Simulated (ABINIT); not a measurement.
# SnSe2 (P-3m1): G0W0 in ABINIT against the bands in the self-energy, part 2 of 2

Wanted: the cheapest bands in the self-energy that holds the gap of SnSe2 (P-3m1).

ABINIT 10.8.3; PBE and many-body steps on it, plane waves. Known limits of the many-body steps: not at the basis limit; exchange with frozen shells missing; no spin-orbit coupling; coarse k mesh.

So far. Step 2 (Screening, 3×3×2 mesh, 377 bands, screening to 217.7 eV): Local fields lower ε∞ by 12 %. On a Γ-centred mesh this coarse the value itself is usually too large, while a short band sum pulls it down.

### Step 6. 112 bands

Level of this step: G0W0 on PBE, plane waves, norm-conserving pseudopotentials (ABINIT).

The self-energy is evaluated for the states that the input lists, and the levels follow from it, in one-shot runs by the linearised quasiparticle equation.

File run.abi:

```
acell 3*1.0 Angstrom
rprim 
  3.810999999987 0.000000000003 0.000000000000
  -1.905499999996 3.300422813810 0.000000000000
  0.000000000000 0.000000000000 6.136000000000
ntypat 2
znucl 50 34
natom 3
typat 1 2 2
xred 
  0.000000000000 0.000000000000 0.000000000000
  0.333333333333 0.666666666667 0.249000000000
  0.666666666667 0.333333333333 0.751000000000
pp_dirpath "pseudos"
pseudos "Sn.upf, Se.upf"
ecut 39
ngkpt 3 3 2
nshiftk 1
shiftk 0 0 0
kptopt 1
chksymbreak 0
istwfk *1
occopt 1
irdwfk 1
optdriver 4
nband 112
gwcalctyp 0
ecutsigx 39
symsigma 1
nkptgw 1
kptgw 
  0.0000000000 0.0000000000 0.0000000000
bdgw 
  21 25
ecuteps 8
irdscr 1
ppmodel 1
indata_prefix "in"
outdata_prefix "out"
tmpdata_prefix "tmp"
```

Command:

```
OMP_NUM_THREADS=1 mpirun -n 8 abinit run.abi > log
```

What it wrote:

```text
.Version 10.8.3 of ABINIT. v10.8.2 released Aug 2026.

 Symmetries : space group P-3 m 1 (#164); Bravais hP (primitive hexag.)
[... echo of the input left out ...]
== DATASET  1 ==================================================================
-   mpi_nproc: 8, omp_nthreads: 1 (-1 if OMP is not activated)

--- !DatasetInfo
iteration_state: {dtset: 1, }
dimensions: {natom: 3, nkpt: 6, mband: 112, nsppol: 1, nspinor: 1, nspden: 1, mpw: 6092, }
cutoff_energies: {ecut:  39.0, pawecutdg:  -1.0, }
[...]
23   3.798 -14.046 -17.403   2.175   0.789  -0.268 -14.978  -0.932   2.867
       24   4.861 -13.167 -10.116  -3.188   0.804  -0.243 -13.278  -0.110   4.750
       25   6.747 -11.004  -7.092  -3.939   0.810  -0.234 -11.025  -0.022   6.725

== END DATASET(S) ==============================================================
================================================================================

 -outvars: echo values of variables after computation  --------
           etotal      0.0000000000E+00
            nband         112
             nkpt           6
          spgroup         164
 [... the other variables as echoed above ...]

 Calculation completed.
```

Wall time 16 s (8 MPI ranks of Arm Neoverse N1, shared host); peak memory 2 GiB; 2.1 min of CPU time.

Numbers from this step:

- G0W0 gap on the points computed: 1.883 eV
- starting gap on the mesh: 1.063 eV
- k of the valence top: 0, 0, 0
- k of the conduction bottom: 0, 0, 0
- least direct G0W0 gap on the computed points: 1.883 eV

The gap on the mesh goes from 1.06 eV to 1.88 eV, a correction of +0.82 eV.

### Step 7. 230 bands

Changes to run.abi since step 6:

```diff
@@ -25,3 +25,3 @@
 optdriver 4
-nband 112
+nband 230
 gwcalctyp 0
```

What it wrote:

```text
.Version 10.8.3 of ABINIT. v10.8.2 released Aug 2026.

 Symmetries : space group P-3 m 1 (#164); Bravais hP (primitive hexag.)
[... echo of the input left out ...]
== DATASET  1 ==================================================================
-   mpi_nproc: 8, omp_nthreads: 1 (-1 if OMP is not activated)

--- !DatasetInfo
iteration_state: {dtset: 1, }
dimensions: {natom: 3, nkpt: 6, mband: 230, nsppol: 1, nspinor: 1, nspden: 1, mpw: 6092, }
cutoff_energies: {ecut:  39.0, pawecutdg:  -1.0, }
[...]
23   3.798 -14.046 -17.403   1.895   0.787  -0.270 -15.197  -1.150   2.648
       24   4.861 -13.167 -10.116  -3.467   0.803  -0.245 -13.501  -0.334   4.527
       25   6.747 -11.004  -7.092  -4.148   0.809  -0.236 -11.194  -0.191   6.556

== END DATASET(S) ==============================================================
================================================================================

 -outvars: echo values of variables after computation  --------
           etotal      0.0000000000E+00
            nband         230
             nkpt           6
          spgroup         164
 [... the other variables as echoed above ...]

 Calculation completed.
```

Run time: 28 s. Hardware: 8 MPI ranks; peak memory 2.4 GiB; 3.7 min of CPU time.

This step gave:

- G0W0 gap on the points computed: 1.879 eV
- starting gap on the mesh: 1.063 eV
- k of the valence top: 0, 0, 0
- k of the conduction bottom: 0, 0, 0
- least direct G0W0 gap on the computed points: 1.879 eV

Against the run before, the gap moves by −0.004 eV.

### Step 8. 377 bands

Changes to run.abi since step 7:

```diff
@@ -25,3 +25,3 @@
 optdriver 4
-nband 230
+nband 377
 gwcalctyp 0
```

What it wrote:

```text
.Version 10.8.3 of ABINIT. v10.8.2 released Aug 2026.

 Symmetries : space group P-3 m 1 (#164); Bravais hP (primitive hexag.)
[... echo of the input left out ...]
== DATASET  1 ==================================================================
-   mpi_nproc: 8, omp_nthreads: 1 (-1 if OMP is not activated)

--- !DatasetInfo
iteration_state: {dtset: 1, }
dimensions: {natom: 3, nkpt: 6, mband: 377, nsppol: 1, nspinor: 1, nspden: 1, mpw: 6092, }
cutoff_energies: {ecut:  39.0, pawecutdg:  -1.0, }
[...]
23   3.798 -14.046 -17.403   1.808   0.787  -0.271 -15.264  -1.218   2.580
       24   4.861 -13.167 -10.116  -3.549   0.803  -0.246 -13.567  -0.400   4.461
       25   6.747 -11.004  -7.092  -4.210   0.809  -0.237 -11.245  -0.241   6.506

== END DATASET(S) ==============================================================
================================================================================

 -outvars: echo values of variables after computation  --------
           etotal      0.0000000000E+00
            nband         377
             nkpt           6
          spgroup         164
 [... the other variables as echoed above ...]

 Calculation completed.
```

Wall time 43 s (8 MPI ranks); peak memory 2.9 GiB.

This step gave:

```
G0W0 gap on the points computed              : 1.881 eV
starting gap on the mesh                     : 1.063 eV
k of the valence top                         : 0, 0, 0
k of the conduction bottom                   : 0, 0, 0
least direct G0W0 gap on the computed points : 1.881 eV
```

Against the run before, the gap moves by +0.002 eV.

### Step 9. Side by side

Times are wall times on 8 MPI ranks of Arm Neoverse N1, shared host, good to a factor of about two. A run's time includes the screening step that it read.

```
      run   mesh  bands  screening cutoff (eV)  DFT gap (eV)  gap on the mesh (eV)  direct (eV)  ε∞ used     time
 31 bands  3×3×2     31                  217.7         1.063                 1.789        1.789    20.24  3.2 min
 34 bands  3×3×2     34                  217.7         1.063                 1.799        1.799    20.24  3.2 min
 54 bands  3×3×2     54                  217.7         1.063                 1.882        1.882    20.24  3.3 min
112 bands  3×3×2    112                  217.7         1.063                 1.883        1.883    20.24  3.4 min
230 bands  3×3×2    230                  217.7         1.063                 1.879        1.879    20.24  3.6 min
377 bands  3×3×2    377                  217.7         1.063                 1.881        1.881    20.24  3.8 min
```

### Step 10. Summary of results

| Quantity | Value |
| --- | --- |
| 31 bands | 1.789 eV |
| 34 bands | 1.799 eV |
| 54 bands | 1.882 eV |
| 112 bands | 1.883 eV |
| 230 bands | 1.879 eV |
| 377 bands | 1.881 eV |
| known limits | not at the basis limit; exchange with frozen shells missing; no spin-orbit coupling; coarse k mesh |

The setting moved: bands in the self-energy. From 31 bands to 377 bands the gap moves by +0.09 eV. It holds to 0.03 eV from 54 bands on. Bands and screening cutoff are coupled, so a series along one setting does not show full convergence. Bands and cutoff are finite, so the gap is not at the basis limit. The miss can reach some tenths of an eV and take either sign; the mesh is an error of its own. In the G0W0 runs levels were corrected at 1 k point alone, so a gap called «on the mesh» is the least over those, and an edge elsewhere would be missed. The 3×3×2 mesh is coarse for this cell, which bears on the long-range parts of exchange and screening. The norm-conserving file of at least one element keeps a d shell over frozen s and p shells of the same row. Exchange with those shells is missing from the self-energy, an error of 0.3 to 0.9 eV in cases checked, whose sign depends on which edge lies on those atoms. The many-body steps are scalar-relativistic: spin-orbit coupling is not in them.

[Paths, hosts, dates, memory and timing lines, banners, echoed tables and standing remarks are left out of the program output.]

[Logs are printed without paths, hosts, clocks, repeated set-up lines and the standing remarks that a program may print on its own settings, such as how far it seeks lower states.]

[Runs of the session that timed out or met a known fault of the program may be left out.]

[Hosts, paths, dates, database ids (printed as entryN), source tags and the programs' standing remarks are cut or masked in the printed files.]

[G0W0 gaps are taken among the corrected bands and points alone; a level outside them can change the order at an edge.]

[Where the unnamed code stands beside ABINIT at settings called matched, ABINIT's density can come from a denser mesh and the files from another edition; pairs whose starting gaps differed by over 0.03 eV were left out, so agreement reads better than it is.]
